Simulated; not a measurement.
## CrCuSe2: which magnetic order is lowest

Wanted: the moments of CrCuSe2 and the energy of each order that was tried.

Main program and level: unnamed code; LDA with U = 3.5 eV on Cr d and U = 6 eV on Cu d; plane-wave spin-polarised DFT, collinear, default PAW files, self-consistent single point.

## (1) The structure

Symmetry: R3m, No. 160, trigonal system. Conventional cell: a = 3.676 Å, b = 3.676 Å, c = 19.370 Å, α = 90.00°, β = 90.00°, γ = 120.00°. Cr has 6 Se at 2.54 Å nearest. Nearest to Cu lie 4 Se at 2.27 to 2.54 Å. Se has 1 Cu at 2.27 Å and 3 Cr at 2.54 Å nearest. Nearest to Se lie 3 Cu at 2.54 Å and 3 Cr at 2.54 Å. Farther neighbours and most contacts between anions are not listed.

## (2) Start 1: ferro ++

The first start has every moment pointing the same way.

Contents of input.yaml:

```yaml
crystal:
  lattice:
    - [1.838, 1.0611697948, 6.4566666667]
    - [-1.838, 1.0611697948, 6.4566666667]
    - [0.0, -2.1223395895, 6.4566666667]
  atoms:
    - { symbol: Cr, position: [0.0, 0.0, 0.0], spin: 3.0 }
    - { symbol: Cu, position: [0.144, 0.144, 0.144], spin: 1.0 }
    - { symbol: Se, position: [0.261, 0.261, 0.261] }
    - { symbol: Se, position: [0.739, 0.739, 0.739] }
magnetization:
  spin_polarized: true
kpoints:
  mp_grid: { grid: [8, 8, 8] }
hamiltonian:
  xc: lda
  hubbard:
    sites:
      - { species: Cr, l: d, u_eff: 3.5 }
      - { species: Cu, l: d, u_eff: 6.0 }
scf:
  occupations: { method: fermi_dirac, width: 0.05 }
checkpoint:
  write: ground.run
  compress: false
  write_wavefunctions: false
  write_every: 100000
output:
  write_density: true
  write_potential: true
  elf: true
  volumetric_format: npy
```

Run with:

```console
$ dft run input.yaml --threads 2 --pin off --max-ram 5120MiB --backend cpu --events-out ev --progress --plain --runs-dir out
```

Numbers of over 12 decimals in the logs are rounded to 6 here.

The program printed:

```text
basis.fft_grid_basis auto: the FFT boxes are laid along the combinations [[1, -1, 0], [0, 1, 0], [0, -1, 1]] of the cell's own vectors, 3.676, 6.797 and 3.676 Å long. The dense box has 25×48×25 points. Along the cell's own vectors, as sized, it would have 48×48×48, 3.69 times as many. Of the 6 symmetry operations that the crystal satisfies within crystal.symmetry.tolerance (time reversal apart; of a slab, those that  [...]
Cr: projections on atomic orbitals take those of the free atom [Ne] 3s2 3p6 3d5 4s1, of charge +0.00 (hamiltonian.pseudopotentials.projection_atoms); the dataset's partial waves leave at most 7.0e-7 of an orbital's norm unspanned inside its sphere
Cu: projections on atomic orbitals take those of the free atom [Ne] 3s2 3p6 3d10 4s1, of charge +0.00 (hamiltonian.pseudopotentials.projection_atoms); the dataset's partial waves leave at most 2.0e-6 of an orbital's norm unspanned inside its sphere
Se: projections on atomic orbitals take those of the free atom [Ar] 3d10 4s2 4p4, of charge +0.00 (hamiltonian.pseudopotentials.projection_atoms); the dataset's partial waves leave at most 2.3e-6 of an orbital's norm unspanned inside its sphere
Engine: dft, aarch64-unknown-linux-gnu
Pseudopotentials: kind: paw
Pseudopotential: Cr, paw, valence charge 14, recommended cutoff 420 eV (normal), Cr.paw
Pseudopotential: Cu, paw, valence charge 19, recommended cutoff 420 eV (normal), Cu.paw
Pseudopotential: Se, paw, valence charge 16, recommended cutoff 420 eV (normal), Se.paw
Functional definition: SPW92
  exchange = slater_x
  correlation = pw_c
Crystal: 4 atoms, lattice volume = 75.560 Å³
Basis set: ecut = 420 eV, 1479 PW (Γ), FFT grids on a1−a2, a2, −a2+a3
Bands: 42, of which v1, the nominal top of the filled ones, is band 33 counted from 1 (32 counted from 0)
Symmetry: 6 space group operations
Space group: R3m (ITA 160), of the structure as read, at distance tolerance 4.2e-5 Å
Magnetic group: BNS 160.65 (UNI 1295), of the structure as read, at distance tolerance 4.2e-5 Å
k-points: 65 of 512 (time reversal used)
Non-local potential: Cr, projectors of the file, l = 0: 3, l = 1: 2, l = 2: 3, l = 3: 1
Non-local potential: Cu, projectors of the file, l = 0: 3, l = 1: 2, l = 2: 3, l = 3: 1
Non-local potential: Se, projectors of the file, l = 0: 2, l = 1: 2, l = 2: 3, l = 3: 1
PAW form: soft (Blöchl's): semilocal exchange-correlation on the pseudo side does not see the compensation charge
PAW frozen core: Cr, regenerated for the run's functional, and the local potential with it (the file was generated under x = pbe(κ = 0.804, μ = 0.219515), c = pbe(β = 0.066725))
PAW frozen core: Cu, regenerated for the run's functional, and the local potential with it (the file was generated under x = pbe(κ = 0.804, μ = 0.219515), c = pbe(β = 0.066725))
PAW frozen core: Se, regenerated for the run's functional, and the local potential with it (the file was generated under x = pbe(κ = 0.804, μ = 0.219515), c = pbe(β = 0.066725))
PAW one-centre angular grid: Cr, 590 points (default); XC on 64 Gauss nodes
PAW one-centre angular grid: Cu, 590 points (default); XC on 64 Gauss nodes
PAW one-centre angular grid: Se, 590 points (default); XC on 64 Gauss nodes
Initial density: superposition of atomic densities (chi_scale 0.1, normalization cell, long waves kept (reshape's long-wave potential 0.10 eV rms))
Starting moments: Σ|m| = 4 μB on 2 of 4 sites
Initial wavefunctions: pseudopotential atomic-orbital guess
Functional: x = slater, c = lda
SCF iter   1: F=—  HF=-20643.589647 eV  |F-HF|=—  |Δ(HF+E_count)|=         —  Δρ=8.29e-2 (↑8.29e-2 ↓4.35e-2)  dr2=8.25e0  dr2_m=2.08e0  M=3.280 μB ∫|m|=4.094 μB  β_m=0.30  ethr=3.10e-3  ⟨swp⟩=5.5  Hψ=18496  notcnv=0  defer=16
preconditioner: auto → Kerker (q_TF=auto, 2.661 Å⁻¹)  [metal: Δε(μ)=0.010 eV  Ē_g=9.609 eV  σ=0.050 eV  W_gap=0.05  n_scr=28 (ndim 8)  ℏωp=23.0 eV  f_vac=0.043  D(μ)=1.70/eV (n_scr^D=10)]
spin=Collinear: Kerker preconditioning applied to the charge; magnetization (m = ρ↑ − ρ↓) channel mixes plain (no charge-response kernel on spin).
SCF iter   2: F=—  HF=-20643.318969 eV  |F-HF|=—  |Δ(HF+E_count)|=   2.71e-1  Δρ=4.44e-2 (↑4.32e-2 ↓4.44e-2)  dr2=1.20e0  dr2_m=1.19e0  M=3.051 μB ∫|m|=4.017 μB  β_m=0.30  ethr=3.10e-3  ⟨swp⟩=2.4  Hψ=8553  notcnv=0  defer=401
SCF iter   3: F=—  HF=-20643.482997 eV  |F-HF|=—  |Δ(HF+E_count)|=   1.64e-1  Δρ=3.50e-2 (↑3.50e-2 ↓2.94e-2)  dr2=8.13e-1  dr2_m=6.45e-1  M=3.038 μB ∫|m|=4.031 μB  β_m=0.30  ethr=1.85e-3  ⟨swp⟩=2.0  Hψ=6289  notcnv=0  defer=405
SCF iter   4: F=—  HF=-20643.482879 eV  |F-HF|=—  |Δ(HF+E_count)|=   1.18e-4  Δρ=2.28e-2 (↑2.28e-2 ↓2.24e-2)  dr2=9.10e-2  dr2_m=3.49e-1  M=3.029 μB ∫|m|=4.049 μB  β_m=0.30  ethr=1.25e-3  ⟨swp⟩=2.1  Hψ=7371  notcnv=0  defer=405
SCF iter   5: F=—  HF=-20643.556120 eV  |F-HF|=—  |Δ(HF+E_count)|=   7.32e-2  Δρ=1.77e-2 (↑1.54e-2 ↓1.77e-2)  dr2=4.35e-2  dr2_m=1.84e-1  M=3.020 μB ∫|m|=4.030 μB  β_m=0.30  ethr=1.40e-4  ⟨swp⟩=2.0  Hψ=6840  notcnv=0  defer=414
SCF iter   6: F=—  HF=-20643.603190 eV  |F-HF|=—  |Δ(HF+E_count)|=   4.71e-2  Δρ=1.25e-2 (↑1.25e-2 ↓1.25e-2)  dr2=3.87e-2  dr2_m=1.02e-1  M=3.026 μB ∫|m|=4.076 μB  β_m=0.30  ethr=6.69e-5  ⟨swp⟩=2.0  Hψ=9214  notcnv=0  defer=414
SCF iter   7: F=—  HF=-20643.621347 eV  |F-HF|=—  |Δ(HF+E_count)|=   1.82e-2  Δρ=9.11e-3 (↑9.11e-3 ↓8.70e-3)  dr2=7.13e-3  dr2_m=5.36e-2  M=3.021 μB ∫|m|=4.069 μB  β_m=0.30  ethr=5.96e-5  ⟨swp⟩=1.8  Hψ=6397  notcnv=0  defer=412
Mixer restart at iter 7: flushing history
spin-set hold released at iteration 7 (site moments contracting): the magnetisation degrees of freedom join the quasi-Newton model from the next iteration; the mixer history was flushed
SCF iter   8: F=—  HF=-20643.633877 eV  |F-HF|=—  |Δ(HF+E_count)|=   1.25e-2  Δρ=6.56e-3 (↑6.29e-3 ↓6.56e-3)  dr2=1.42e-3  dr2_m=2.83e-2  M=3.017 μB ∫|m|=4.062 μB  β_m=0.65  ethr=1.10e-5  ⟨swp⟩=1.6  Hψ=5549  notcnv=0  defer=412
SCF iter   9: F=—  HF=-20643.652638 eV  |F-HF|=—  |Δ(HF+E_count)|=   1.88e-2  Δρ=2.78e-3 (↑2.78e-3 ↓1.15e-3)  dr2=7.87e-3  dr2_m=5.20e-4  M=3.014 μB ∫|m|=4.066 μB  β_m=0.56  ethr=2.19e-6  ⟨swp⟩=2.2  Hψ=10075  notcnv=0  defer=412
SCF iter  10: F=—  HF=-20643.651220 eV  |F-HF|=—  |Δ(HF+E_count)|=   1.42e-3  Δρ=9.90e-4 (↑9.90e-4 ↓3.75e-4)  dr2=1.31e-3  dr2_m=1.78e-4  M=3.011 μB ∫|m|=4.047 μB  β_m=0.60  ethr=2.19e-6  ⟨swp⟩=2.0  Hψ=10521  notcnv=0  defer=412
SCF iter  11: F=—  HF=-20643.651115 eV  |F-HF|=—  |Δ(HF+E_count)|=   1.05e-4  Δρ=5.85e-4 (↑5.85e-4 ↓2.11e-4)  dr2=3.60e-4  dr2_m=6.18e-5  M=3.011 μB ∫|m|=4.042 μB  β_m=0.57  ethr=2.01e-6  ⟨swp⟩=2.0  Hψ=6724  notcnv=0  defer=412
SCF iter  12: F=—  HF=-20643.651092 eV  |F-HF|=—  |Δ(HF+E_count)|=   2.37e-5  Δρ=1.46e-4 (↑7.88e-5 ↓1.46e-4)  dr2=4.04e-5  dr2_m=2.07e-6  M=3.012 μB ∫|m|=4.040 μB  β_m=0.77  ethr=5.53e-7  ⟨swp⟩=2.0  Hψ=6649  notcnv=0  defer=412
SCF iter  13: F=—  HF=-20643.651104 eV  |F-HF|=—  |Δ(HF+E_count)|=   1.21e-5  Δρ=8.05e-5 (↑4.26e-5 ↓8.05e-5)  dr2=2.19e-5  dr2_m=4.98e-7  M=3.012 μB ∫|m|=4.038 μB  β_m=0.89  ethr=6.22e-8  ⟨swp⟩=1.9  Hψ=6284  notcnv=0  defer=412
SCF iter  14: F=—  HF=-20643.651105 eV  |F-HF|=—  |Δ(HF+E_count)|=   1.17e-6  Δρ=3.93e-5 (↑3.93e-5 ↓1.60e-5)  dr2=3.71e-6  dr2_m=2.05e-7  M=3.012 μB ∫|m|=4.036 μB  β_m=0.88  ethr=3.37e-8  ⟨swp⟩=2.9  Hψ=8557  notcnv=0  defer=412
SCF iter  15: F=—  HF=-20643.651105 eV  |F-HF|=—  |Δ(HF+E_count)|=   5.45e-7  Δρ=1.90e-5 (↑1.90e-5 ↓1.14e-5)  dr2=1.12e-6  dr2_m=2.21e-8  M=3.012 μB ∫|m|=4.035 μB  β_m=0.91  ethr=5.71e-9  ⟨swp⟩=2.0  Hψ=8621  notcnv=0  defer=412
SCF iter  16: F=—  HF=-20643.651104 eV  |F-HF|=—  |Δ(HF+E_count)|=   1.64e-7  Δρ=2.56e-5 (↑2.56e-5 ↓6.77e-6)  dr2=1.17e-6  dr2_m=7.97e-8  M=3.012 μB ∫|m|=4.035 μB  β_m=0.95  ethr=1.73e-9  ⟨swp⟩=2.0  Hψ=8620  notcnv=0  defer=412
SCF iter  17: F=—  HF=-20643.651104 eV  |F-HF|=—  |Δ(HF+E_count)|=   1.19e-7  Δρ=7.54e-6 (↑7.54e-6 ↓1.53e-6)  dr2=1.03e-7  dr2_m=8.47e-9  M=3.012 μB ∫|m|=4.035 μB  β_m=0.92  ethr=1.73e-9  ⟨swp⟩=1.3  Hψ=5105  notcnv=0  defer=412
SCF iter  18: F=-20643.651104 eV  HF=-20643.651104 eV  |F-HF|=1.92e-9  |Δ(HF+E_count)|=   1.03e-8  Δρ=1.14e-6 (↑1.02e-6 ↓1.14e-6)  dr2=2.78e-9  dr2_m=1.13e-10  M=3.012 μB ∫|m|=4.035 μB  ethr=1.54e-10  ⟨swp⟩=7.5  Hψ=16306  notcnv=0
SCF 1 converged in 18 iterations: F = -20643.651104 eV  dr2 = 2.78e-9
  greatest PAW one-centre occupation: 1.000 electrons in one spin orbital (limit 2), on the Cu atom at site 1 (counted from 0), in its partial waves of l = 1
SCF converged after 18 iterations
Magnetization: 3.0119 μB (34.0059 up, 30.9941 down)
Absolute magnetization: 4.0130 μB (∫|ρ↑−ρ↓|, with the PAW one-centre terms)
Spin contamination: 0.2819 ħ² per cell (⟨S²⟩ above its minimum at these occupations)
Per-site moments (μB) at R_I (Å): [(3.145242, 1.049032), (-0.032583, 0.934845), (-0.170924, 0.934845), (-0.126908, 1.046107)]
Free energy (F): -20643.651104 eV
Harris-Foulkes:  -20643.651104 eV  (|F-HF|=1.92e-9)
Internal energy: -20643.647231 eV  (E = F + TS)
E sigma→0 (E₀):  -20643.649168 eV
Entropy (-TS):   -0.003873 eV (-0.968 meV/atom)
Fermi energy:    10.474941 eV
--- Per-component energies (eV) ---
  E_band       = -1443.442994
  E_kinetic    = 883.738101
  E_local      = -11470.510897  (includes V_loc(G=0)·N_el)
  E_nonlocal   = -681.573568
  E_hartree    = 5319.176825
  E_xc         = -432.533318
  E_vxc        = -487.350914  (∫ρ·V_xc dr)
  E_hubbard    = 2.167629  (on-site DFT+U / exact-exchange correction)
  E_vhub       = -33.735050  (the Hubbard potential's part of the band-sum identity)
  E_paw        = -6403.981728  (= ΣΔE_a)
  E_vpaw       = -292.358460  (= ΣTr[D̂ρ^β])
  E_aug_tail   = -0.000672  (compensation charges beyond the density's cutoff)
  E_ewald      = -7865.379111
  E_core_change = 5.249509  (= ΣΔE_core)
  E_smearing   = -0.003873  (= −TS)
  E_closure    = -0.000000  (closes the sum)
  Σ components = -20643.651104   (vs F -20643.651104, Δ=0.00e0)
--- Band table (eV; the first three rows and the last of 130) ---
  k-point 0 ↑: bands = [... 29 lower, 7.6942, 7.7871, 9.9588, 10.5818, 10.5818, 12.1791, 12.1791, 12.8082, ... 5 higher]
  k-point 1 ↑: bands = [... 29 lower, 7.5734, 7.7556, 9.6742, 10.1647, 10.4584, 11.3611, 12.0093, 13.7860, ... 5 higher]
  k-point 2 ↑: bands = [... 29 lower, 7.3105, 7.6414, 8.7686, 9.6293, 10.0195, 10.9795, 11.7704, 14.8078, ... 5 higher]
  k-point 64 ↓: bands = [... 29 lower, 10.0363, 10.0363, 12.9472, 12.9472, 13.2110, 14.5399, 14.5399, 14.9276, ... 5 higher]
Occupation matrices written to <dir>
```

The job ended after 32 s (2 threads of Arm Neoverse V2, shared host; peak memory 0.62 GiB).

The column dr2 measures how far the density is from self-consistency, as an energy; F and HF (Harris–Foulkes) agree once it is small.

Site moment by atom:

```tsv
atom	site moment (μB)
Cr1	3.15
Cu2	-0.03
Se3	-0.17
Se4	-0.13
```

The run ends ferromagnetic, with moments up to 3.15 μB; some typed moments fell under 0.15 μB.

Spin density in the ac plane of the conventional cell at fractional y = 0.000, with atoms of Cr and Cu and Se within 0.2 Å of it.

Ten even steps from '_' (-0.1 e/Å³) to '@' (2.9 e/Å³), each cell a mean:
```
**==..________________..::++
____________________________
____________________________
____________________________
____________________________
____________________________
____________________________
____________________________
____________________________
____________________________
____________________________
____________________________
____________________________
____________________________
____________________________
____________________________
____________________________
____________________________
____________________________
____________________________
____________________________
____________________________
____________________________
@@**::..______________..--##
```
Columns run along a (3.7 Å), rows up along c (19.4 Å), edges of the conventional cell, whose origin can differ from the input's. Atoms in or near the plane, at fractional coordinates: Cr at (0.00, 0.00), Cu at (0.00, 0.86), Se at (0.00, 0.74), Se at (0.00, 0.26).

Valence density in the ac plane of the conventional cell at fractional y = 0.000, with atoms of Cr and Cu and Se within 0.2 Å of it. It is the smooth field of the valence electrons, not physical close to the nuclei.

Ten steps, logarithmic in the rise over the least value, from '_' (0 e/Å³) to '@' (40 e/Å³), each cell a mean:
```
**++--..____________..::==**
..______............________
**==::..____________....--++
@@%%++::____________..--**@@
--::..________________..::::
##++--....__________..::==**
%%##==::..________....::++##
........______________......
__________........__________
__________..........________
__________........__________
____________________________
____________________________
____________......__________
__________..........________
____________......__________
::::....____________....::::
@@##==::..________....--++%%
++==::....__________....--==
____________________________
____________________________
______________..____________
....____............____....
##**==::..__________..::++##
```
Columns run along a (3.7 Å), rows up along c (19.4 Å), edges of the conventional cell, whose origin can differ from the input's. Atoms in or near the plane, at fractional coordinates: Cr at (0.00, 0.00), Cu at (0.00, 0.86), Se at (0.00, 0.74), Se at (0.00, 0.26).

ELF in the ac plane of the conventional cell at fractional y = 0.000, with atoms of Cr and Cu and Se within 0.2 Å of it. It is the smooth field of the valence electrons, not physical close to the nuclei.

Ten even steps from '_' (0.02) to '@' (0.80), each cell a mean:
```
%%##==::::========--::--++##
::..::--**##%%%%####++--::::
--::::::--==****++==::::::--
%%**--::..............::==##
====----::..______::----====
####%%%%##==..__::++%%@@%%##
==**%%@@%%++::..--##@@@@##++
******++--::......::==++****
__....::----======--::....__
____..--++##%%%%%%##++::____
____..::--==========--..____
______..................____
______....::::::::::..______
____..::++####%%##**==::____
____..==**%%@@@@%%##++--..__
......::::--------::::......
%%%%##**==::......--++##%%%%
--++%%@@%%++::..--**%%@@##==
%%%%%%##++::....::--**%%%%%%
====--::..............::--==
______....::::--::::..______
____..--++**######**==::..__
::::::==**%%%%%%%%##**--::::
@@%%++--::----------::--##@@
```
Columns run along a (3.7 Å), rows up along c (19.4 Å), edges of the conventional cell, whose origin can differ from the input's. Atoms in or near the plane, at fractional coordinates: Cr at (0.00, 0.00), Cu at (0.00, 0.86), Se at (0.00, 0.74), Se at (0.00, 0.26).

[end of part 1 of 3]

[Logs and program files are shortened in this print: banners, set-up blocks, solver, clock and traceback lines can be left out without a mark of their own.]

[Logs are printed without paths, hosts, clocks, repeated set-up lines and the standing remarks that a program may print on its own settings, such as how far it seeks lower states.]

[Hosts, paths, dates, database ids (printed as entryN), source tags and the programs' standing remarks are cut or masked in the printed files.]

[Where a cell is said to come from a database of computed structures, the database is the Materials Project.]
